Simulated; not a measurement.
# Phonons of SnS2 (Berndtite-2T, P-3m1) against volume

Wanted: Grüneisen parameters and pressure coefficients of the modes of SnS2 (Berndtite-2T, P-3m1).

Main program and level: unnamed code; DFT PBEsol+D3(BJ), scalar-relativistic, plane waves, PAW; PAW set soft_1.

The experiments to compare with:

For SnS2, CdI2-type layered (CVT-grown single crystal), “Temperature Dependent Excitonic Transition Energy and Enhanced Electron-Phonon Coupling in Layered Ternary SnS2-xSex Semiconductors with Fully Tunable Stoichiometry” (2021, pmc:8069899) gives, by HRTEM: lattice constant a 3.67 ± 0.02 Å [a from HRTEM images, limited precision; measurement temperature not stated]; lattice constant c 5.89 ± 0.02 Å [measurement temperature not stated].

The database entry behind the starting cell differs from later determinations by our own check (c about 0.5 % short), so it need not match the best structure at ambient conditions.

## Step 1: The starting structure

The structure is trigonal, space group P-3m1 (No. 164). Conventional cell: a = 3.639 Å, b = 3.639 Å, c = 5.868 Å, α = 90.00°, β = 90.00°, γ = 120.00°. Nearest to S lie 3 Sn at 2.56 Å. Sn has 6 S at 2.56 Å nearest. Farther neighbours and most contacts between anions are not listed.

As a file:

```cif
data_structure
_symmetry_space_group_name_H-M 'P 1'
_symmetry_Int_Tables_number 1
_cell_length_a 3.6390
_cell_length_b 3.6390
_cell_length_c 5.8680
_cell_angle_alpha 90.000
_cell_angle_beta 90.000
_cell_angle_gamma 120.000
_cell_volume 67.30
loop_
_atom_site_label
_atom_site_type_symbol
_atom_site_fract_x
_atom_site_fract_y
_atom_site_fract_z
_atom_site_occupancy
S1 S 0.33333 0.66667 0.25000 1
S2 S 0.66667 0.33333 0.75000 1
Sn3 Sn 0.00000 0.00000 0.00000 1
```

## Step 2: Relaxation

The cell and atoms are relaxed, since residual forces and stress would shift the frequencies.

The input, input.yaml:

```yaml
crystal:
  lattice:
    - [3.639, 0.0, 0.0]
    - [-1.8195, 3.1514664444, 0.0]
    - [0.0, 0.0, 5.868]
  atoms:
    - { symbol: S, position: [0.33333333, 0.66666667, 0.25] }
    - { symbol: S, position: [0.66666667, 0.33333333, 0.75] }
    - { symbol: Sn, position: [0.0, 0.0, 0.0] }
kpoints:
  mp_grid: { grid: [9, 9, 6] }
hamiltonian:
  xc: pbesol
  dispersion: d3bj
  pseudopotentials: { kind: paw, paw: { folder: soft_1 }, xc_functional: pbe }
scf:
  occupations: { method: gaussian, width: 0.02 }
output:
  forces: true
  stress: true
  eigenvalues: true
relax:
  adjacent_minimum: "off"
  f_tol: 0.005
  max_steps: 80
  cell: { stress_tol: 0.05 }
```

On the command line:

```
$ dft run input.yaml --threads 4 --pin off --max-ram 10240MiB --backend cpu --events-out ev --progress --plain --runs-dir out
```

Numbers of over 12 decimals in the logs are rounded to 6 here.

The program printed:

```text
Engine: dft, x86_64-unknown-linux-gnu
Pseudopotentials: kind: paw
Pseudopotential: S, paw, valence charge 6, recommended cutoff 420 eV (normal), soft_1/S.paw
Pseudopotential: Sn, paw, valence charge 14, recommended cutoff 420 eV (normal), soft_1/Sn.paw
Functional definition: PBEsol
  exchange = pbesol_x
  correlation = pbesol_c
Crystal: 3 atoms, lattice volume = 67.295 Å³
Basis set: ecut = 420 eV, 1315 PW (Γ), exchange–correlation on 50×50×80 points (8 copies of the dense FFT grid, shifted against one another)
Bands: 17, of which v1, the nominal top of the filled ones, is band 13 counted from 1 (12 counted from 0)
Symmetry: 12 space group operations
Space group: P-3m1 (ITA 164), of the structure as read, at distance tolerance 4.1e-5 Å
k-points: 62 of 486
Non-local potential: S, projectors of the file, l = 0: 2, l = 1: 2, l = 2: 1
Non-local potential: Sn, projectors of the file, l = 0: 2, l = 1: 2, l = 2: 2, l = 3: 1
PAW form: soft (Blöchl's): semilocal exchange-correlation on the pseudo side does not see the compensation charge
PAW frozen core: S, regenerated for the run's functional, and the local potential with it (the file was generated under x = pbe(κ = 0.804, μ = 0.219515), c = pbe(β = 0.066725))
PAW frozen core: Sn, regenerated for the run's functional, and the local potential with it (the file was generated under x = pbe(κ = 0.804, μ = 0.219515), c = pbe(β = 0.066725))
PAW one-centre angular grid: S, 110 points (default); XC on 64 Gauss nodes
PAW one-centre angular grid: Sn, 590 points (default); XC on 64 Gauss nodes
Initial density: superposition of atomic densities (chi_scale 0.1, normalization cell, long waves kept (reshape's long-wave potential 0.08 eV rms))
Initial wavefunctions: pseudopotential atomic-orbital guess
Functional: x = pbesol(κ = 0.804, μ = 0.123457), c = pbesol(β = 0.046)
SCF iter   1: F=—  HF=-7721.986255 eV  |F-HF|=—  |Δ(HF+E_count)|=         —  Δρ=3.12e-2  dr2=8.11e-1  ethr=3.10e-3  ⟨swp⟩=7.1  Hψ=6612  notcnv=0
preconditioner: auto → Resta (q_TF=auto, 2.328 Å⁻¹)  ε∞=3.0  [insulator: Δε(μ)=1.414 eV  Ē_g=16.181 eV  σ=0.020 eV  W_gap=1.00  n_scr=22 (ndim 8)  ℏωp=23.1 eV  f_vac=0.006  D(μ)=0.00/eV (n_scr^D=0)  ε∞_Penn≈3.0]
SCF iter   2: F=—  HF=-7721.795004 eV  |F-HF|=—  |Δ(HF+E_count)|=   1.91e-1  Δρ=1.64e-2  dr2=1.76e-1  ethr=3.10e-3  ⟨swp⟩=2.0  Hψ=1797  notcnv=0
SCF iter   3: F=—  HF=-7721.757509 eV  |F-HF|=—  |Δ(HF+E_count)|=   3.75e-2  Δρ=3.18e-3  dr2=5.49e-3  ethr=6.76e-4  ⟨swp⟩=2.1  Hψ=1611  notcnv=0
SCF iter   4: F=—  HF=-7721.758625 eV  |F-HF|=—  |Δ(HF+E_count)|=   1.12e-3  Δρ=6.29e-4  dr2=4.71e-4  ethr=2.11e-5  ⟨swp⟩=2.7  Hψ=2082  notcnv=0
SCF iter   5: F=—  HF=-7721.758616 eV  |F-HF|=—  |Δ(HF+E_count)|=   9.37e-6  Δρ=2.13e-4  dr2=4.64e-5  ethr=1.81e-6  ⟨swp⟩=2.3  Hψ=1846  notcnv=0
SCF iter   6: F=—  HF=-7721.758697 eV  |F-HF|=—  |Δ(HF+E_count)|=   8.05e-5  Δρ=5.64e-5  dr2=4.01e-6  ethr=1.78e-7  ⟨swp⟩=2.1  Hψ=1548  notcnv=0
SCF iter   7: F=-7721.758697 eV  HF=-7721.758697 eV  |F-HF|=1.34e-7  |Δ(HF+E_count)|=   6.12e-7  Δρ=7.56e-6  dr2=6.73e-8  ethr=3.85e-10  ⟨swp⟩=6.2  Hψ=6081  notcnv=0
SCF 1 converged in 7 iterations: F = -7721.758697 eV  dr2 = 6.73e-8
  greatest PAW one-centre occupation: 0.994 electrons in one spin orbital (limit 2), on the Sn atom at site 2 (counted from 0), in its partial waves of l = 2
relax step   1: F+E_penalty+E_count = -7721.75869729 eV  Δ(F+E_penalty+E_count) = +0.000e0 eV  max|allowed force component| = 1.119e-1 eV/Å  Δτ_max = 0.0000 Å  P = -0.959 GPa  Ω = 67.295 Å³  (7 SCF iters, dr2 threshold 1.00e-7 eV, accepted)
Crystal: 3 atoms, lattice volume = 61.920 Å³
Basis set: ecut = 420 eV, 1201 PW (Γ), exchange–correlation on 50×50×80 points (8 copies of the dense FFT grid, shifted against one another)
Initial density: handed on by an earlier stage of this run
Initial wavefunctions: those handed on with the density
iter 1 solved again at ethr=1.13e-4 eV; its pass at ethr=3.10e-3 eV (dr2=2.94e-2 eV) is discarded
SCF iter   1: F=—  HF=-7721.759340 eV  |F-HF|=—  |Δ(HF+E_count)|=         —  Δρ=6.23e-3  dr2=2.96e-2  ethr=1.13e-4  ⟨swp⟩=2.1  Hψ=7679  notcnv=0
preconditioner: auto → Resta (q_TF=auto, 2.361 Å⁻¹)  ε∞=3.2  [insulator: Δε(μ)=0.922 eV  Ē_g=16.099 eV  σ=0.020 eV  W_gap=1.00  n_scr=22 (ndim 8)  ℏωp=24.1 eV  f_vac=0.003  D(μ)=0.00/eV (n_scr^D=0)  ε∞_Penn≈3.2]
SCF iter   2: F=—  HF=-7721.751530 eV  |F-HF|=—  |Δ(HF+E_count)|=   7.81e-3  Δρ=3.20e-3  dr2=6.26e-3  ethr=1.13e-4  ⟨swp⟩=2.3  Hψ=1482  notcnv=0
SCF iter   3: F=—  HF=-7721.750011 eV  |F-HF|=—  |Δ(HF+E_count)|=   1.52e-3  Δρ=6.18e-4  dr2=2.45e-4  ethr=2.41e-5  ⟨swp⟩=2.1  Hψ=1718  notcnv=0
SCF iter   4: F=—  HF=-7721.750052 eV  |F-HF|=—  |Δ(HF+E_count)|=   4.08e-5  Δρ=1.24e-4  dr2=2.38e-5  ethr=9.43e-7  ⟨swp⟩=2.1  Hψ=1490  notcnv=0
SCF iter   5: F=—  HF=-7721.750055 eV  |F-HF|=—  |Δ(HF+E_count)|=   3.04e-6  Δρ=4.59e-5  dr2=1.23e-6  ethr=9.17e-8  ⟨swp⟩=2.9  Hψ=1958  notcnv=0
SCF iter   6: F=-7721.750055 eV  HF=-7721.750055 eV  |F-HF|=3.50e-8  |Δ(HF+E_count)|=   7.31e-7  Δρ=1.33e-5  dr2=1.73e-7  ethr=1.15e-9  ⟨swp⟩=7.9  Hψ=5707  notcnv=0
SCF 2 converged in 6 iterations: F = -7721.750055 eV  dr2 = 1.73e-7
relax step   2: F+E_penalty+E_count = -7721.75005537 eV  Δ(F+E_penalty+E_count) = +8.642e-3 eV  max|allowed force component| = 3.919e-1 eV/Å  Δτ_max = 0.1256 Å  P = +0.503 GPa  Ω = 61.920 Å³  energy of the carried Pulay correction = +5.855e-4 eV  (6 SCF iters, dr2 threshold 3.00e-7 eV, rejected (line search))
Crystal: 3 atoms, lattice volume = 65.242 Å³
Basis set: ecut = 420 eV, 1255 PW (Γ), exchange–correlation on 50×50×80 points (8 copies of the dense FFT grid, shifted against one another)
iter 1 solved again at ethr=5.02e-5 eV; its pass at ethr=3.10e-3 eV (dr2=1.30e-2 eV) is discarded
SCF iter   1: F=—  HF=-7721.779541 eV  |F-HF|=—  |Δ(HF+E_count)|=         —  Δρ=4.25e-3  dr2=1.41e-2  ethr=5.02e-5  ⟨swp⟩=2.2  Hψ=7893  notcnv=0
preconditioner: auto → Resta (q_TF=auto, 2.340 Å⁻¹)  ε∞=3.1  [insulator: Δε(μ)=1.235 eV  Ē_g=16.039 eV  σ=0.020 eV  W_gap=1.00  n_scr=22 (ndim 8)  ℏωp=23.4 eV  f_vac=0.016  D(μ)=0.00/eV (n_scr^D=0)  ε∞_Penn≈3.1]
SCF iter   2: F=—  HF=-7721.775738 eV  |F-HF|=—  |Δ(HF+E_count)|=   3.80e-3  Δρ=2.26e-3  dr2=3.57e-3  ethr=5.02e-5  ⟨swp⟩=2.5  Hψ=1533  notcnv=0
SCF iter   3: F=—  HF=-7721.774894 eV  |F-HF|=—  |Δ(HF+E_count)|=   8.43e-4  Δρ=3.92e-4  dr2=9.93e-5  ethr=1.37e-5  ⟨swp⟩=2.0  Hψ=1784  notcnv=0
SCF iter   4: F=—  HF=-7721.774908 eV  |F-HF|=—  |Δ(HF+E_count)|=   1.37e-5  Δρ=1.32e-4  dr2=1.45e-5  ethr=3.82e-7  ⟨swp⟩=2.1  Hψ=1418  notcnv=0
SCF iter   5: F=—  HF=-7721.774915 eV  |F-HF|=—  |Δ(HF+E_count)|=   6.75e-6  Δρ=2.86e-5  dr2=1.12e-6  ethr=5.56e-8  ⟨swp⟩=2.0  Hψ=1494  notcnv=0
SCF iter   6: F=—  HF=-7721.774917 eV  |F-HF|=—  |Δ(HF+E_count)|=   2.01e-6  Δρ=8.35e-6  dr2=6.03e-8  ethr=4.29e-9  ⟨swp⟩=2.0  Hψ=1491  notcnv=0
SCF iter   7: F=—  HF=-7721.774917 eV  |F-HF|=—  |Δ(HF+E_count)|=   5.48e-8  Δρ=1.35e-6  dr2=1.54e-9  ethr=2.32e-10  ⟨swp⟩=2.0  Hψ=1516  notcnv=0
SCF iter   8: F=—  HF=-7721.774917 eV  |F-HF|=—  |Δ(HF+E_count)|=   2.35e-9  Δρ=4.25e-7  dr2=1.03e-10  ethr=5.93e-12  ⟨swp⟩=2.0  Hψ=1855  notcnv=0
SCF iter   9: F=-7721.774917 eV  HF=-7721.774917 eV  |F-HF|=4.55e-12  |Δ(HF+E_count)|=  3.64e-12  Δρ=9.24e-8  dr2=4.64e-12  ethr=1.00e-12  ⟨swp⟩=7.8  Hψ=5451  notcnv=0
SCF 3 converged in 9 iterations: F = -7721.774917 eV  dr2 = 4.64e-12
relax step   3: F+E_penalty+E_count = -7721.77491696 eV  Δ(F+E_penalty+E_count) = -1.622e-2 eV  max|allowed force component| = 2.138e-2 eV/Å  Δτ_max = 0.0423 Å  P = -0.408 GPa  Ω = 65.242 Å³  energy of the carried Pulay correction = +2.180e-4 eV  (9 SCF iters, accepted)
[...]
relax step   4: F+E_penalty+E_count = -7721.78133796 eV  Δ(F+E_penalty+E_count) = -6.421e-3 eV  max|allowed force component| = 2.230e-2 eV/Å  Δτ_max = 0.0397 Å  P = +0.154 GPa  Ω = 63.458 Å³  energy of the carried Pulay correction = +4.131e-4 eV  (5 SCF iters, dr2 threshold 3.00e-7 eV, accepted)
[...]
relax step   5: F+E_penalty+E_count = -7721.78193806 eV  Δ(F+E_penalty+E_count) = -6.001e-4 eV  max|allowed force component| = 2.830e-2 eV/Å  Δτ_max = 0.0044 Å  P = -0.016 GPa  Ω = 63.427 Å³  energy of the carried Pulay correction = +4.164e-4 eV  (3 SCF iters, dr2 threshold 3.00e-7 eV, accepted)
[...]
relax step   6: F+E_penalty+E_count = -7721.78201606 eV  Δ(F+E_penalty+E_count) = -7.800e-5 eV  max|allowed force component| = 2.572e-2 eV/Å  Δτ_max = 0.0032 Å  P = +0.142 GPa  Ω = 63.411 Å³  energy of the carried Pulay correction = +4.183e-4 eV  (4 SCF iters, dr2 threshold 9.91e-8 eV, accepted)
[...]
relax step   7: F+E_penalty+E_count = -7721.78207327 eV  Δ(F+E_penalty+E_count) = -5.721e-5 eV  max|allowed force component| = 2.803e-5 eV/Å  Δτ_max = 0.0014 Å  P = +0.001 GPa  Ω = 63.464 Å³  energy of the carried Pulay correction = +4.123e-4 eV  (3 SCF iters, dr2 threshold 9.72e-8 eV, accepted)
Initial wavefunctions: pseudopotential atomic-orbital guess (no wavefunctions were taken with the density)
iter 1 solved again at ethr=1.70e-6 eV; its pass at ethr=3.10e-3 eV (dr2=4.43e-4 eV) is discarded
SCF iter   1: F=—  HF=-7721.781677 eV  |F-HF|=—  |Δ(HF+E_count)|=         —  Δρ=5.36e-5  dr2=2.56e-7  ethr=1.70e-6  ⟨swp⟩=3.7  Hψ=9549  notcnv=0
eigensolver tolerance schedule: the retry pair's looser diagonalisation over-reported the residual by 1728.00 of it (diagonalisation noise at 19.33 of the residual, at the tolerance the schedule requests for it); recorded, not acted on — ethr = c·dr2/N_el stays at c = 1.0e-1
preconditioner: auto → Resta (q_TF=auto, 2.351 Å⁻¹)  ε∞=3.2  [insulator: Δε(μ)=0.970 eV  Ē_g=16.075 eV  σ=0.020 eV  W_gap=1.00  n_scr=22 (ndim 8)  ℏωp=23.8 eV  f_vac=0.008  D(μ)=0.00/eV (n_scr^D=0)  ε∞_Penn≈3.2]
SCF iter   2: F=—  HF=-7721.781680 eV  |F-HF|=—  |Δ(HF+E_count)|=   3.13e-6  Δρ=2.83e-5  dr2=7.56e-8  ethr=9.86e-10  ⟨swp⟩=3.5  Hψ=2314  notcnv=0
SCF iter   3: F=—  HF=-7721.781680 eV  |F-HF|=—  |Δ(HF+E_count)|=   2.27e-7  Δρ=3.55e-6  dr2=4.28e-9  ethr=2.91e-10  ⟨swp⟩=2.1  Hψ=1717  notcnv=0
SCF iter   4: F=—  HF=-7721.781680 eV  |F-HF|=—  |Δ(HF+E_count)|=   1.99e-9  Δρ=8.29e-7  dr2=4.21e-10  ethr=1.65e-11  ⟨swp⟩=2.3  Hψ=1760  notcnv=0
SCF iter   5: F=—  HF=-7721.781680 eV  |F-HF|=—  |Δ(HF+E_count)|=  1.33e-10  Δρ=2.56e-7  dr2=3.43e-11  ethr=1.62e-12  ⟨swp⟩=2.6  Hψ=1536  notcnv=0
SCF iter   6: F=-7721.781680 eV  HF=-7721.781680 eV  |F-HF|=3.64e-12  |Δ(HF+E_count)|=  1.91e-11  Δρ=6.44e-8  dr2=5.13e-12  ethr=1.00e-12  ⟨swp⟩=7.4  Hψ=5265  notcnv=0
SCF 8 converged in 6 iterations: F = -7721.781680 eV  dr2 = 5.13e-12
relax step   8: F+E_penalty+E_count = -7721.78168020 eV  Δ(F+E_penalty+E_count) = +3.931e-4 eV  max|allowed force component| = 1.913e-4 eV/Å  Δτ_max = 0.0000 Å  P = +0.000 GPa  Ω = 63.464 Å³  stress off target by 3.76e-4 GPa  SCF on the basis re-selected at this cell (its energy is not comparable with the rows above)  (6 SCF iters)
basis re-selected at this cell: Δ(F+E_penalty+E_count) = +3.931e-4 eV, ΔP = -0.001 GPa vs the last step (what re-selecting the basis moved, of the pressure what is left beyond the Pulay correction that the steps carried, after the strain that the cell walked since its last selection, with what the two solves' SCF thresholds leave and, on support functions, any second-order correction that the steps lacked; it is no m [...]
SCF converged after 6 iterations
Free energy (F): -7721.781680 eV
Harris-Foulkes:  -7721.781680 eV  (|F-HF|=3.64e-12)
Internal energy: -7721.781680 eV  (E = F + TS)
E sigma→0 (E₀):  -7721.781680 eV
Fermi energy:    8.214175 eV
--- Per-component energies (eV) ---
  E_band       = -96.669708
  E_kinetic    = 380.540924
  E_local      = -1589.361478  (includes V_loc(G=0)·N_el)
  E_nonlocal   = 217.043157
  E_hartree    = 743.440645
  E_xc         = -300.392206
  E_vxc        = -245.355417  (∫ρ·V_xc dr)
  E_paw        = -5482.987418  (= ΣΔE_a)
  E_vpaw       = -346.418433  (= ΣTr[D̂ρ^β])
  E_aug_tail   = 0.000295  (compensation charges beyond the density's cutoff)
  E_ewald      = -1689.555902
  E_disp       = -0.918435  (pairwise vdW)
  E_core_change = 0.408738  (= ΣΔE_core)
  E_smearing   = -0.000000  (= −TS)
  E_closure    = -0.000000  (closes the sum)
  Σ components = -7721.781680   (vs F -7721.781680, Δ=0.00e0)
--- Forces (eV/Å), atoms counted from 1 ---
  atom   1  S      0.00000000     0.00000000    -0.00019127
  atom   2  S      0.00000000    -0.00000000     0.00019127
  atom   3  Sn     0.00000000    -0.00000000     0.00000000
  max |Σ_I F_I| component: 2.71e-20 eV/Å
--- Stress (GPa, compression-positive) ---
        0.000376       0.000000      -0.000000
        0.000000       0.000376       0.000000
       -0.000000       0.000000       0.000015
  P = ⅓ Tr σ = 0.0003 GPa (0.003 kbar)
--- Band table (eV; the first three rows and the last of 62) ---
  k-point 0: bands = [... 9 lower, 6.7857, 6.9659, 6.9659, 7.7296, 9.3049, 10.9198, 12.8715, 12.8715]
  k-point 1: bands = [... 9 lower, 6.7172, 7.0079, 7.0586, 7.0586, 9.8318, 10.9627, 12.7503, 12.7503]
  k-point 2: bands = [... 9 lower, 6.6426, 6.6426, 7.1828, 7.1828, 10.4794, 11.0396, 12.5267, 12.5267]
  k-point 61: bands = [... 9 lower, 3.0182, 3.5391, 7.2800, 7.2800, 10.6744, 12.5476, 12.5476, 14.2817]
--- Relaxed structure (7 steps of the walk, 6 accepted, 1 SCFs on fresh bases) ---
  F+E_penalty+E_count = -7721.78168020 eV   max|allowed force component| = 1.913e-4 eV/Å   (the final SCF, on the basis selected at the relaxed cell)
  cell:  # Å, volume = 63.4643 Å³
    - [3.626097, 0, -1.447703895770864e-17]
    - [-1.813048, 3.140292, 7.23851947885432e-18]
    - [-2.3344672878112434e-17, 0, 5.573402]
  atoms:
    - { symbol: S, position: [0.333333, 0.666667, 0.264411] }
    - { symbol: S, position: [0.666667, 0.333333, 0.735589] }
    - { symbol: Sn, position: [0, 0, 7.883315046474924e-19] }
```

The job ended after 18 s (4 threads of AMD EPYC (Zen 3), shared host; peak memory 0.43 GiB).

Relaxation path:

```csv
step,energy less that of the first step (eV),largest force component (eV/Å),pressure (GPa),volume (Å³)
1,0.0000,0.1119,-0.96,67.30
2,0.0086,0.3919,0.50,61.92
3,-0.0162,0.0214,-0.41,65.24
4,-0.0226,0.0223,0.15,63.46
5,-0.0232,0.0283,-0.02,63.43
6,-0.0233,0.0257,0.14,63.41
7,-0.0234,0.0000,0.00,63.46
8*,-0.0230,0.0002,0.00,63.46
```

Relaxation steps marked * repeat the geometry before them on a plane-wave basis chosen anew for their cell, so energy and pressure can jump there. Relaxation step 2 was tried and not accepted.

Forces are held to the 12 operations that the run works with; a distortion that breaks them can't arise in this run.

```csv
"conventional cell, symmetrised",before,after,change
a (Å),3.639,3.626,-0.4 %
b (Å),3.639,3.626,-0.4 %
c (Å),5.868,5.573,-5.0 %
volume (Å³/atom),22.43,21.15,-5.7 %
```

The atoms that moved most (Å, as changes of fractional coordinates times the final cell):

```csv
atom,dx,dy,dz,length
S2,0.000,0.000,-0.080,0.080
S1,0.000,0.000,0.080,0.080
```

The relaxed structure:

```cif
data_structure
_symmetry_space_group_name_H-M 'P 1'
_symmetry_Int_Tables_number 1
_cell_length_a 3.6261
_cell_length_b 3.6261
_cell_length_c 5.5734
_cell_angle_alpha 90.000
_cell_angle_beta 90.000
_cell_angle_gamma 120.000
_cell_volume 63.46
loop_
_atom_site_label
_atom_site_type_symbol
_atom_site_fract_x
_atom_site_fract_y
_atom_site_fract_z
_atom_site_occupancy
S1 S 0.33333 0.66667 0.26441 1
S2 S 0.66667 0.33333 0.73559 1
Sn3 Sn 0.00000 0.00000 0.00000 1
```

Numbers from this step:

```
pressure          : 2.56e-4 GPa
gap on the k-mesh : 0.9699 eV
volume per atom   : 21.15 Å³
```

In this step the volume went from 22.43 to 21.15 Å³/atom.

(Continued in part 2 of 3.)

[Logs are printed without paths, hosts, clocks, repeated set-up lines and the standing remarks that a program may print on its own settings, such as how far it seeks lower states.]

[Hosts, paths, dates, database ids (printed as entryN), source tags and the programs' standing remarks are cut or masked in the printed files.]
